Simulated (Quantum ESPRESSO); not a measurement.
# Bands by layer and vacuum level of the (110) face of bcc K (4-atom slab)

Wanted: the bands by layer, the work function or ionisation potential, and valence spectra of the (110) face of bcc K (4-atom slab).

Main program and level: Quantum ESPRESSO 7.5; DFT, PBEsol, plane waves, ultrasoft GBRV pseudopotentials, scalar-relativistic.

This is a report of a sequence of runs, with most program output left out.

## Step 1: Starting point

The cell holds 4 atoms: 4 K. Cell: a = 4.525 Å, b = 7.389 Å, c = 24.084 Å, α = 90.0°, β = 90.0°, γ = 144.7°. It derives from K. How the cell was made: stoichiometric; both faces alike. Regions: L1, 1 atom (1 K); L2, 1 atom (1 K); L3, 1 atom (1 K); rest, 1 atom (1 K). Vacuum lies along c.

## Step 2: Relaxing the atoms

The cut or typed positions aren't at rest, and spectra shift with geometry, so the relaxation comes first. 2 atoms are held to stand for the bulk.

relax.in

```
&control
  calculation = 'relax'
  prefix = 'pes'
  outdir = './tmp'
  pseudo_dir = './pp'
  tprnfor = .true.
  nstep = 45
  forc_conv_thr = 0.00117
/
&system
  ibrav = 0
  nat = 4
  ntyp = 1
  ecutwfc = 40.0
  ecutrho = 200.0
  occupations = 'smearing'
  nbnd = 26
  smearing = 'fd'
  degauss = 0.00367
/
&electrons
  conv_thr = 2.4e-08
  mixing_beta = 0.3
  electron_maxstep = 120
  mixing_mode = 'local-TF'
/
&ions
/
ATOMIC_SPECIES
K 39.0983 k_pbesol_v1.4.uspp.F.UPF
CELL_PARAMETERS angstrom
 4.524982735 0.000000000 0.000000000
 -6.033310313 4.266194635 0.000000000
 0.000000000 0.000000000 24.083898795
ATOMIC_POSITIONS crystal
K 1.000000000 1.000000000 0.730110143
K 1.000000000 0.500000000 0.576703381 0 0 0
K 1.000000000 1.000000000 0.423296619 0 0 0
K 1.000000000 0.500000000 0.269889857
K_POINTS automatic
12 12 1 0 0 0
```

Run with:

```console
OMP_NUM_THREADS=1 mpirun -n 4 pw.x -nk 4 -in relax.in > relax.out
```

Wall time 9 min (4 MPI ranks of Arm Neoverse V1, shared host); 36 min of CPU time.

No atom moved by 0.005 Å in the relaxation.

Numbers from this step:

```
free energy  : -3097.4169 eV
Fermi energy : 0.2805 eV
```

## Step 3: Self-consistent run

The self-consistent run comes first.

scf.in

```
&control
  calculation = 'scf'
  prefix = 'pes'
  outdir = './tmp'
  pseudo_dir = './pp'
  tprnfor = .true.
/
&system
  ibrav = 0
  nat = 4
  ntyp = 1
  ecutwfc = 40.0
  ecutrho = 200.0
  occupations = 'smearing'
  nbnd = 34
  smearing = 'fd'
  degauss = 0.00367
/
&electrons
  conv_thr = 2.4e-08
  mixing_beta = 0.3
  electron_maxstep = 120
  mixing_mode = 'local-TF'
/
ATOMIC_SPECIES
K 39.0983 k_pbesol_v1.4.uspp.F.UPF
CELL_PARAMETERS angstrom
 4.524982670 0.000000000 0.000000000
 -6.033308710 4.266194380 0.000000000
 0.000000000 0.000000000 24.083898970
ATOMIC_POSITIONS crystal
K 0.999999700 1.000000000 0.730110120
K 0.999999800 0.500000000 0.576703360
K 0.999999700 1.000000000 0.423296620
K 0.999999800 0.500000000 0.269889860
K_POINTS automatic
14 14 1 0 0 0
```

Run with:

```console
OMP_NUM_THREADS=1 mpirun -n 4 pw.x -nk 4 -in scf.in > scf.out
```

It took 10 min on 4 MPI ranks.

Numbers from this step:

```yaml
free_energy: -3097.4170 eV
fermi_energy: 0.2864 eV
```

## Step 4: Planar potential and vacuum level

pp.x writes the bare plus Hartree potential and average.x takes its planar mean, whose flat part in the vacuum is the vacuum level.

pp.in

```
&inputpp
  prefix = 'pes'
  outdir = './tmp'
  filplot = 'v.dat'
  plot_num = 11
/
```

average.in

```
1
v.dat
1.0
400
3
3.779
```

Run with:

```console
OMP_NUM_THREADS=1 pp.x -in pp.in > pp.out
OMP_NUM_THREADS=1 average.x < average.in > average.out
```

It took 2.6 s on 1 MPI rank.

Numbers from this step:

```yaml
work_function_upper_face: 2.416 eV
work_function_lower_face: 2.416 eV
```

From the Fermi level. Table of planar mean, electrostatic potential by z:

| z (Å) | planar mean, electrostatic potential (eV) |
| --- | --- |
| 0.0 | 2.42 |
| 0.5 | 2.42 |
| 1.0 | 2.41 |
| 1.5 | 2.41 |
| 2.0 | 2.41 |
| 2.5 | 2.39 |
| 3.0 | 2.37 |
| 3.5 | 2.30 |
| 4.0 | 2.16 |
| 4.5 | 1.88 |
| 5.0 | 1.34 |
| 5.5 | 0.240 |
| 6.0 | -3.34 |
| 6.5 | -7.87 |
| 7.0 | -3.12 |
| 7.5 | 0.639 |
| 8.0 | 1.72 |
| 8.5 | 1.85 |
| 9.0 | 1.17 |
| 9.5 | -1.05 |
| 10.0 | -6.81 |
| 10.5 | -5.60 |
| 11.0 | -0.256 |
| 11.5 | 1.41 |
| 12.0 | 1.88 |
| 12.5 | 1.55 |
| 13.0 | 0.179 |
| 13.5 | -4.53 |
| 14.0 | -7.42 |
| 14.5 | -1.83 |
| 15.0 | 0.955 |
| 15.5 | 1.80 |
| 16.0 | 1.80 |
| 16.5 | 0.916 |
| 17.0 | -2.12 |
| 17.5 | -7.65 |
| 18.0 | -4.40 |
| 18.5 | -0.0706 |
| 19.0 | 1.21 |
| 19.5 | 1.81 |
| 20.0 | 2.13 |
| 20.5 | 2.28 |
| 21.0 | 2.36 |
| 21.5 | 2.39 |
| 22.0 | 2.41 |
| 22.5 | 2.41 |
| 23.0 | 2.41 |
| 23.5 | 2.42 |
| 24.0 | 2.42 |

## Step 5: Projected DOS and spectra

projwfc.x splits the states by atom and shell, which the spectra need, since each shell has its own cross section.

projwfc.in

```
&projwfc
  prefix = 'pes'
  outdir = './tmp'
  filpdos = 'pes'
  ngauss = 0
  degauss = 0.01102
  DeltaE = 0.05
  Emin = -29.71
  Emax = 12.29
/
```

Run with:

```console
OMP_NUM_THREADS=1 mpirun -n 4 projwfc.x -in projwfc.in > projwfc.out
```

It took 3.3 s on 4 MPI ranks.

This step gave:

| Property | Result |
| --- | --- |
| zero of energy | Fermi level |
| share of occupied states in no projected shell | 0.0015 of the occupied states in the window |
| DOS at the Fermi level | 3.322 states/eV/cell |

The DOS has structure finer than the step of the table below, so its rows give means over 1 eV, whole bins alone (the curve runs from -17.7 to 3.68 eV). Peaks (eV: height): total -15.6: 52.5, 3.2: 10.7; K 4p 1.6: 4.95; K 4s -0.9: 1.16, -0.1: 1.32, 1.2: 0.877, 2.6: 0.967; K 3p -15.6: 51.9.

Table of DOS by E, zero at the Fermi level; means over each step; values in states/eV/cell:

```
E (eV)  total    K 4p     K 4s  K 3p
   -17      0       0        0     0
   -16   17.6   0.155   0.0199  17.5
   -15   6.35  0.0670  0.00783  6.28
   -14      0       0        0     0
   -13      0       0        0     0
   -12      0       0        0     0
   -11      0       0        0     0
   -10      0       0        0     0
    -9      0       0        0     0
    -8      0       0        0     0
    -7      0       0        0     0
    -6      0       0        0     0
    -5      0       0        0     0
    -4      0       0        0     0
    -3      0       0   4.7e-6     0
    -2  0.550   0.143    0.406     0
    -1   1.98   0.975    0.992     0
     0   3.21    1.97     1.16     0
     1   5.32    3.98    0.873     0
     2   6.80    3.98    0.850     0
     3   8.85    2.98    0.829     0
```

Simulated valence spectra by photon energy, shown to 13 eV, since a deeper line would dwarf them at some energies; the 100 % can be that line's tail at the edge; this run's widths, added to any smearing of the DOS itself: Gaussian 0.15 eV, Lorentzian 0.2 eV. Intensity against binding energy, zero at the Fermi level; values in % of the maximum within 13 eV:

| binding energy (eV) | 21.2 eV | 150 eV | 1486.7 eV | 2984.3 eV | 5950 eV |
| --- | --- | --- | --- | --- | --- |
| -1.0 | 2.29 | 4.13 | 4.01 | 3.34 | 2.90 |
| -0.5 | 5.93 | 6.97 | 7.70 | 7.02 | 6.57 |
| 0.0 | 62.2 | 49.1 | 62.7 | 62.2 | 61.6 |
| 0.5 | 97.1 | 73.8 | 97.9 | 98.6 | 98.8 |
| 1.0 | 89.5 | 65.7 | 92.6 | 95.3 | 96.9 |
| 1.5 | 68.5 | 48.6 | 73.8 | 77.6 | 80.0 |
| 2.0 | 31.2 | 23.0 | 36.2 | 38.3 | 39.6 |
| 2.5 | 4.31 | 6.77 | 7.34 | 6.53 | 5.99 |
| 3.0 | 1.74 | 5.46 | 4.83 | 3.69 | 2.95 |
| 3.5 | 1.01 | 5.35 | 4.33 | 3.03 | 2.19 |
| 4.0 | 0.674 | 5.53 | 4.27 | 2.83 | 1.90 |
| 4.5 | 0.485 | 5.87 | 4.40 | 2.82 | 1.79 |
| 5.0 | 0.368 | 6.32 | 4.66 | 2.91 | 1.78 |
| 5.5 | 0.288 | 6.88 | 5.01 | 3.08 | 1.83 |
| 6.0 | 0.233 | 7.56 | 5.46 | 3.32 | 1.93 |
| 6.5 | 0.192 | 8.37 | 6.00 | 3.62 | 2.07 |
| 7.0 | 0.161 | 9.33 | 6.67 | 4.00 | 2.26 |
| 7.5 | 0.137 | 10.5 | 7.47 | 4.46 | 2.50 |
| 8.0 | 0.118 | 11.9 | 8.44 | 5.03 | 2.80 |
| 8.5 | 0.103 | 13.6 | 9.64 | 5.72 | 3.17 |
| 9.0 | 0.0905 | 15.7 | 11.1 | 6.59 | 3.64 |
| 9.5 | 0.0802 | 18.3 | 13.0 | 7.69 | 4.23 |
| 10.0 | 0.0715 | 21.7 | 15.4 | 9.10 | 5.00 |
| 10.5 | 0.0642 | 26.2 | 18.5 | 11.0 | 6.00 |
| 11.0 | 0.0580 | 32.1 | 22.8 | 13.4 | 7.36 |
| 11.5 | - | 40.4 | 28.7 | 16.9 | 9.24 |
| 12.0 | - | 52.4 | 37.2 | 21.9 | 12.0 |
| 12.5 | - | 70.6 | 50.1 | 29.6 | 16.1 |

Maxima picked by a test of local sharpness, so broad peaks and shoulders can be missing; peaks within 0.45 eV of a curve's cut are left out. Valence peaks, by row:

| photon energy (eV) | binding energy (eV) | height (% of the maximum within 13 eV) | main shell | its share (%) |
| --- | --- | --- | --- | --- |
| 21.2 | 0.5964 | 97.44 | K 4s | 73.47 |
| 21.2 | 0.2464 | 100 | K 4s | 70.64 |
| 150 | 15.65 | 32740 | K 3p | 99.97 |
| 150 | 0.2464 | 76.85 | K 4s | 54.28 |
| 1487 | 15.6 | 22764 | K 3p | 99.96 |
| 1487 | 0.5964 | 98.57 | K 4s | 79.15 |
| 1487 | 0.2464 | 100 | K 4s | 77.16 |
| 2984 | 15.6 | 13407 | K 3p | 99.95 |
| 2984 | 0.5964 | 99.58 | K 4s | 87.75 |
| 2984 | 0.2464 | 100 | K 4s | 86.45 |
| 5950 | 15.6 | 7311 | K 3p | 99.92 |
| 5950 | 0.8964 | 99.88 | K 4s | 94.39 |
| 5950 | 0.5964 | 100 | K 4s | 93.35 |
| 5950 | 0.2464 | 99.76 | K 4s | 92.6 |

Window up to 3.7 eV. Shell moments, by row:

```
element  shell  occupied states an atom  centre of occupied part (eV)  rms width of occupied part (eV)  centre up to the window's top (eV)  rms width up to the window's top (eV)
      K     4s                      0.5                        -1.128                            1.813                              0.6556                                  1.977
      K     3p                    5.935                        -15.61                           0.1543                              -15.61                                 0.1543
      K     4p                     0.55                        -2.175                            4.519                               1.226                                  2.426
```

The spectra weight each projected shell by its atomic cross section (Dirac–Hartree–Slater) and angular factor, for unpolarised light with the analyser at 90° from the beam. Broadening, on top of any smearing of the DOS itself: a Gaussian of 0.15 eV and a Lorentzian of 0.2 eV plus 0 times the binding energy (full widths), Fermi edge at 300 K. Each atom is damped by exp[−depth/(λ cos θ)], θ = 0° from the normal, λ from the universal curve. Curves are cut 10 eV under the photon energy, above any shell that the free atom's threshold puts out of reach, or at the lower edge of the window: 11.2 eV at 21.2 eV, 17.7 eV at 150 eV, 17.7 eV at 1486.7 eV, 17.7 eV at 2984.3 eV and 17.7 eV at 5950 eV. Dipole terms alone, which is rough above 3 keV; no background, satellites or final-state effects.

How the area divides among the shells (%):

```
shell  21.2 eV  150 eV  1486.7 eV  2984.3 eV  5950 eV
 K 4s     77.7     0.4        1.0        2.0      3.8
 K 3p      0.0    99.4       98.7       97.8     96.0
 K 4p     22.3     0.2        0.2        0.2      0.2
```

Cross sections used, in Mb an electron:

```
shell  21.2 eV  150 eV  1486.7 eV  2984.3 eV  5950 eV
 K 4s    0.052  0.0058     9.0e-5     1.9e-5   3.6e-6
 K 3p        -    0.13     8.2e-4     9.8e-5   9.9e-6
 K 4p    0.019  0.0034     1.9e-5     2.3e-6   2.3e-7
```

At the Fermi level the DOS is 3.32 states/eV a cell, and on the broadened curves K 4p holds 61 % of the total there.

## Step 6: Bands by layer

The bands are solved at chosen points on the fixed potential, and their plane-wave coefficients give each state's share by layer.

bands.in

```
&control
  calculation = 'bands'
  prefix = 'pes'
  outdir = './tmp'
  pseudo_dir = './pp'
  verbosity = 'high'
/
&system
  ibrav = 0
  nat = 4
  ntyp = 1
  ecutwfc = 40.0
  ecutrho = 200.0
  occupations = 'smearing'
  nbnd = 34
  smearing = 'fd'
  degauss = 0.00367
/
&electrons
  conv_thr = 2.4e-08
  mixing_beta = 0.3
  electron_maxstep = 120
  mixing_mode = 'local-TF'
  diago_full_acc = .true.
/
ATOMIC_SPECIES
K 39.0983 k_pbesol_v1.4.uspp.F.UPF
CELL_PARAMETERS angstrom
 4.524982670 0.000000000 0.000000000
 -6.033308710 4.266194380 0.000000000
 0.000000000 0.000000000 24.083898970
ATOMIC_POSITIONS crystal
K 0.999999700 1.000000000 0.730110120
K 0.999999800 0.500000000 0.576703360
K 0.999999700 1.000000000 0.423296620
K 0.999999800 0.500000000 0.269889860
K_POINTS crystal
40
 0.50000000 0.00000000 0.00000000 1
 0.45833333 0.00000000 0.00000000 1
 0.41666667 0.00000000 0.00000000 1
 0.37500000 0.00000000 0.00000000 1
 0.33333333 0.00000000 0.00000000 1
 0.29166667 0.00000000 0.00000000 1
 ! [... 32 more points ...]
 0.05000000 0.05000000 0.00000000 1
 0.02500000 0.02500000 0.00000000 1
```

Run with:

```console
OMP_NUM_THREADS=1 mpirun -n 4 pw.x -nk 4 -in bands.in > bands.out
```

It took 3.9 min on 4 MPI ranks.

A(k,E), total over k along the path and E. Zero: Fermi level.

Ten even steps from '_' (0.0 eV⁻¹) to '@' (7.0 eV⁻¹), each cell a mean:
```
##++--==######**##******########**%%%%==--##**##****##****##
::++##++==++::::::++++++::--++**++--==****++++--::::--++++--
++**####**==::..::--++--++==--==++##****++++==::....::++====
****++##==::::::::::==++++==++==::--**++++++::::::::::--==++
##@@@@--::::......::--++====++::::::--++++--::........::====
==----::::..::::::..::--++++::......::++==......::::....::++
______--::........::..::++==::::::::--::::::..::....::..::==
______::::....::....::::__..--------..__..::::........::::..
________::::::::::::--..______::::..______::::::::::::::::__
__________--::::::--..______________________::::::::::::____
____________::--::..__________________________::----::______
____________________________________________________________
____________________________________________________________
____________________________________________________________
____________________________________________________________
____________________________________________________________
____________________________________________________________
____________________________________________________________
____________________________________________________________
____________________________________________________________
____________________________________________________________
____________________________________________________________
```
Columns: k along the path (Å⁻¹) from 0 to 4.53 (not evenly spaced); rows upwards: E (eV) from -7.7 to 3.28.

A(k,E), top over k along the path and E. Zero: Fermi level.

Values in eV⁻¹, 12 rows by 16 columns, each cell a mean:
```
1.09 1.17 1.02 0.89 0.85 1.03 1.03 1.20 1.10 1.07 1.12 1.08 0.97 0.75 1.02 1.05
1.18 1.41 0.99 0.34 0.32 0.80 1.04 0.91 0.82 1.12 1.19 0.95 0.43 0.28 0.69 0.95
1.30 1.06 0.47 0.49 0.50 0.56 0.91 0.93 0.56 0.55 0.99 0.61 0.46 0.52 0.44 0.91
0.12 0.30 0.43 0.31 0.31 0.40 0.76 0.63 0.44 0.54 0.49 0.46 0.32 0.31 0.36 0.65
0.02 0.05 0.44 0.40 0.39 0.49 0.10 0.16 0.38 0.19 0.04 0.40 0.42 0.38 0.49 0.21
0.01 0.01 0.11 0.45 0.46 0.14 0.02 0.02 0.02 0.02 0.01 0.06 0.40 0.48 0.24 0.02
0.01 0.01 0.01 0.03 0.04 0.01 0.01 0.01 0.01 0.01 0.01 0.01 0.03 0.04 0.02 0.01
0.00 0.00 0.01 0.01 0.01 0.01 0.01 0.01 0.01 0.01 0.00 0.01 0.01 0.01 0.01 0.01
0.00 0.00 0.00 0.00 0.00 0.00 0.00 0.00 0.00 0.00 0.00 0.00 0.00 0.00 0.00 0.00
0.00 0.00 0.00 0.00 0.00 0.00 0.00 0.00 0.00 0.00 0.00 0.00 0.00 0.00 0.00 0.00
0.00 0.00 0.00 0.00 0.00 0.00 0.00 0.00 0.00 0.00 0.00 0.00 0.00 0.00 0.00 0.00
0.00 0.00 0.00 0.00 0.00 0.00 0.00 0.00 0.00 0.00 0.00 0.00 0.00 0.00 0.00 0.00
```
Columns: k along the path (Å⁻¹) from 0 to 4.53 (not evenly spaced); rows upwards: E (eV) from -7.7 to 3.28.

A(k,E), middle over k along the path and E. Zero: Fermi level.

Values in eV⁻¹, 12 rows by 16 columns, each cell a mean:
```
0.73 0.49 0.85 0.74 0.70 0.76 0.80 0.87 0.97 0.90 0.71 0.78 0.80 0.62 0.80 0.78
0.65 1.05 0.84 0.21 0.19 0.67 0.53 0.58 0.74 0.94 0.83 0.81 0.30 0.16 0.55 0.58
1.40 1.14 0.29 0.26 0.26 0.39 0.75 0.71 0.33 0.39 0.92 0.47 0.25 0.27 0.28 0.72
0.19 0.33 0.32 0.19 0.19 0.30 0.77 0.59 0.38 0.43 0.56 0.37 0.20 0.19 0.25 0.63
0.02 0.06 0.39 0.34 0.34 0.40 0.15 0.26 0.42 0.30 0.06 0.37 0.34 0.33 0.37 0.25
0.01 0.01 0.17 0.41 0.41 0.20 0.02 0.02 0.03 0.02 0.01 0.10 0.40 0.41 0.31 0.02
0.01 0.01 0.01 0.05 0.05 0.01 0.01 0.01 0.01 0.01 0.01 0.01 0.04 0.06 0.02 0.01
0.00 0.00 0.01 0.01 0.01 0.01 0.00 0.00 0.00 0.00 0.00 0.01 0.01 0.01 0.01 0.00
0.00 0.00 0.00 0.00 0.00 0.00 0.00 0.00 0.00 0.00 0.00 0.00 0.00 0.00 0.00 0.00
0.00 0.00 0.00 0.00 0.00 0.00 0.00 0.00 0.00 0.00 0.00 0.00 0.00 0.00 0.00 0.00
0.00 0.00 0.00 0.00 0.00 0.00 0.00 0.00 0.00 0.00 0.00 0.00 0.00 0.00 0.00 0.00
0.00 0.00 0.00 0.00 0.00 0.00 0.00 0.00 0.00 0.00 0.00 0.00 0.00 0.00 0.00 0.00
```
Columns: k along the path (Å⁻¹) from 0 to 4.53 (not evenly spaced); rows upwards: E (eV) from -7.7 to 3.28.

Peaks of A(k,E) at the labelled points: for each region the eleven nearest the zero at most, each over 6 % of that point's highest, and the highest may be left out; weight and spread sum the levels within three half widths or 0.3 eV, so near peaks share levels. Peaks of the spectral function, the first 40 of 104 rows:

```csv
point,weight on,E (eV),A (1/eV),weight near the peak,rms spread of levels (eV)
"(½,0)",total,0.6,4.587,2,0.093
"(½,0)",total,0.78,5.646,4,0.155
"(½,0)",total,0.96,7.741,3,0.089
"(½,0)",total,1.38,6.06,3,0.141
"(½,0)",total,1.66,4.634,2,0.116
"(½,0)",total,2.04,6.09,2,0.039
"(½,0)",total,3.22,10.25,6,0.142
"(½,0)",top,0.96,2.207,0.75,0.072
"(½,0)",top,1.4,1.684,0.705,0.122
"(½,0)",top,1.64,0.973,0.498,0.108
"(½,0)",top,2.04,2.401,0.824,0.039
"(½,0)",top,3.22,2.692,1.465,0.138
"(½,0)",middle,0.6,1.604,0.787,0.093
"(½,0)",middle,0.76,1.728,0.897,0.126
"(½,0)",middle,1.34,2.063,0.698,0.049
"(½,0)",middle,1.66,1.351,0.559,0.115
"(½,0)",middle,2.04,0.401,0.085,0.037
"(½,0)",middle,3.22,2.066,1.418,0.147
Γ,total,-2.06,3.435,1,0
Γ,total,-1.7,3.506,1,0
Γ,total,-1.08,3.349,1,0
Γ,total,-0.28,3.33,1,0
Γ,total,0.62,3.336,1,0
Γ,total,1.3,3.426,1,0
Γ,total,1.84,3.408,1,0
Γ,total,2.9,5.646,2,0.048
Γ,total,3.24,4.616,2,0.089
Γ,top,-2.06,0.552,0.146,0
Γ,top,-1.7,1.128,0.335,0
Γ,top,-1.08,1.07,0.322,0
Γ,top,-0.28,0.838,0.25,0
Γ,top,0.62,1.014,0.305,0
Γ,top,1.3,1.107,0.33,0
Γ,top,1.84,0.637,0.18,0
Γ,top,2.92,1.189,0.406,0.047
Γ,middle,-2.06,1.227,0.381,0
Γ,middle,-1.7,0.264,0.048,0
Γ,middle,-1.08,1.004,0.309,0
Γ,middle,-0.28,0.563,0.167,0
Γ,middle,0.62,0.522,0.156,0
```

States with weight above 0.08 nearest the zero at (½,0) of the zone, within the window kept, -2.1 to 3.3 eV (levels that the program groups as degenerate share a row):

| E (eV) | weight, total | weight, top | weight, middle |
| --- | --- | --- | --- |
| 0.58 | 1.00 | 0.14 | 0.38 |
| 0.77 | 1.00 | 0.13 | 0.40 |
| 0.95 | 1.00 | 0.33 | 0.06 |
| 0.96 | 1.00 | 0.28 | 0.05 |
| 1.32 | 1.00 | 0.21 | 0.47 |
| 1.43 | 1.00 | 0.34 | 0.23 |
| 1.66 | 1.00 | 0.16 | 0.33 |
| 2.00 | 1.00 | 0.42 | 0.03 |
| 2.08 | 1.00 | 0.40 | 0.06 |
| 3.07 | 1.00 | 0.32 | 0.15 |

States with weight above 0.08 nearest the zero at Γ of the zone, within the window kept, -2.1 to 3.3 eV (levels that the program groups as degenerate share a row):

```
E (eV)  weight, total  weight, top  weight, middle
 -2.07           1.00         0.15            0.38
 -1.70           1.00         0.34            0.05
 -1.07           1.00         0.32            0.31
 -0.28           1.00         0.25            0.17
  0.63           1.00         0.30            0.16
  1.30           1.00         0.33            0.16
  1.85           1.00         0.18            0.11
  2.84           1.00         0.17            0.08
  2.93           1.00         0.23            0.21
  3.24           1.00         0.18            0.32
```

States with weight above 0.08 nearest the zero at (0,½) of the zone, within the window kept, -2.1 to 3.3 eV (levels that the program groups as degenerate share a row):

```
E (eV)  weight, total  weight, top  weight, middle
  0.07           2.00         0.28            0.79
  0.38           2.00         0.62            0.10
  0.94           2.00         0.61            0.68
  1.61           2.00         0.66            0.23
  2.09           2.00         0.59            0.30
  2.89           2.00         0.36            0.68
  3.18           2.00         0.71            0.14
```

States with weight above 0.08 nearest the zero at (½,½) of the zone, within the window kept, -2.1 to 3.3 eV (levels that the program groups as degenerate share a row):

```
E (eV)  weight, total  weight, top  weight, middle
  0.07           2.00         0.28            0.79
  0.38           2.00         0.62            0.10
  0.94           2.00         0.61            0.68
  1.61           2.00         0.66            0.23
  2.09           2.00         0.59            0.30
  2.89           2.00         0.36            0.68
  3.18           2.00         0.71            0.14
```

[end of part 1 of 2]

[Logs are printed without paths, hosts, clocks, repeated set-up lines and the standing remarks that a program may print on its own settings, such as how far it seeks lower states.]

[Hosts, paths, dates, database ids (printed as entryN), source tags and the programs' standing remarks are cut or masked in the printed files.]

[Maps of the electrostatic potential energy from the unnamed code leave out the sawtooth potential of an applied field or a dipole correction, so their vacuum need not be flat; work functions include it.]
